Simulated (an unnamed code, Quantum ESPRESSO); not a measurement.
## BaS: vibrational entropy S against temperature, fitted and tested on a withheld row

System: BaS, 1 Ba and 1 S in the cell, space group Fm-3m. Cell as run: a = 4.544, b = 4.544, c = 4.544 Å, angles 60.0, 60.0, 60.0°, 2 atoms.

Method: DFT PBE, scalar-relativistic, plane waves, PseudoDojo norm-conserving pseudopotentials (Quantum ESPRESSO 7.5). Settings shared by all rows: cutoff 57 Ry, 6×6×6 k-mesh, fixed occupations, 2×2×2 q-mesh, acoustic sum rule “crystal”, DOS mesh 12×12×12. These are harmonic frequencies at zero temperature: anharmonic shifts and linewidths and thermal expansion are left out. Spin-orbit coupling is left out, which can matter for the heavy elements here.

Harmonic thermodynamic functions per atom, summed over the density of states scaled to three modes an atom; melting is ignored.

The table, with one value held back:

| temperature (K) | vibrational entropy S (J/mol-atom/K) |
| --- | --- |
| 0 | 0.00 |
| 50 | 5.76 |
| 100 | 16.21 |
| 200 | 31.04 |
| 300 | 40.65 |
| 400 | 47.64 |
| 500 | 53.12 |
| 600 | 57.63 |
| 700 | ? |
| 800 | 64.76 |
| 900 | 67.68 |
| 1000 | 70.30 |

**Question.** Choose a law, fit it, and give the withheld vibrational entropy S (temperature = 700 K).

**Law.** At high temperature the harmonic entropy is S = 3R [ln(T/θ₀) + 1] + b/T², with kθ₀ the geometric mean of ħω, so S − 3R ln T is a straight line in 1/T² (3R = 24.943 J/(mol K), T in K). Only rows from 300 K up are used. In symbols, S − 3R ln T = c0 + c1 (10⁴/T²), with vibrational entropy S in J/mol-atom/K.

**Fit.** Least squares on 7 rows: the means are 0.0399084 for 10⁴/T² and -101.89 for S − 3R ln T; the sums about the means are Sxx = 0.00797109 and Sxy = 0.0298448. So c1 = Sxy/Sxx = 3.7441 and c0 = -101.89 − c1 × 0.0399084 = -102.039.

| temperature (K) | 10⁴/T² | S − 3R ln T | computed | fit | computed − fit |
| --- | --- | --- | --- | --- | --- |
| 300 | 0.11111 | -101.6217 | 40.65 | 40.649 | 0.001 |
| 400 | 0.0625 | -101.8075 | 47.64 | 47.643 | -0.003 |
| 500 | 0.04 | -101.8935 | 53.12 | 53.124 | -0.004 |
| 600 | 0.027778 | -101.9312 | 57.63 | 57.626 | 0.004 |
| 800 | 0.015625 | -101.9769 | 64.76 | 64.756 | 0.004 |
| 900 | 0.012346 | -101.9949 | 67.68 | 67.682 | -0.002 |
| 1000 | 0.01 | -102.0029 | 70.30 | 70.301 | -0.001 |

The intercept is 3R (1 − ln θ₀), so θ₀ = exp(1 − c0/3R) = 163 K, or 113 cm⁻¹.

**Prediction.** At temperature = 700 K, 10⁴/T² = 0.020408, the fit gives S − 3R ln T = -101.9626, so the law predicts 61.444 J/mol-atom/K. The computed value is 61.44 J/mol-atom/K, within one unit of its last digit of the prediction. The row lies between fitted rows, so this is an interpolation.

Wall times in the study that this comes from, which may hold more runs than are used here (PBE, BaS, 2 atoms, k-mesh 6×6×6, cutoff 57 Ry), on shared hosts:

| program | run | q-mesh | hardware | wall time |
| --- | --- | --- | --- | --- |
| Quantum ESPRESSO's pw.x | SCF | – | 2 MPI ranks of Arm Neoverse V2 | 10 s |
| Quantum ESPRESSO's ph.x | phonons by linear response | 2×2×2 | 2 MPI ranks of Arm Neoverse V2 | 8.4 min |
| Quantum ESPRESSO's matdyn.x | phonon density of states | 2×2×2 | 1 thread of Arm Neoverse V2 | 1.3 s |

Each time is that of one step. Some steps read the files of earlier runs, which need not all be listed here.

[Hosts, paths, dates, database ids (printed as entryN), source tags and the programs' standing remarks are cut or masked in the printed files.]
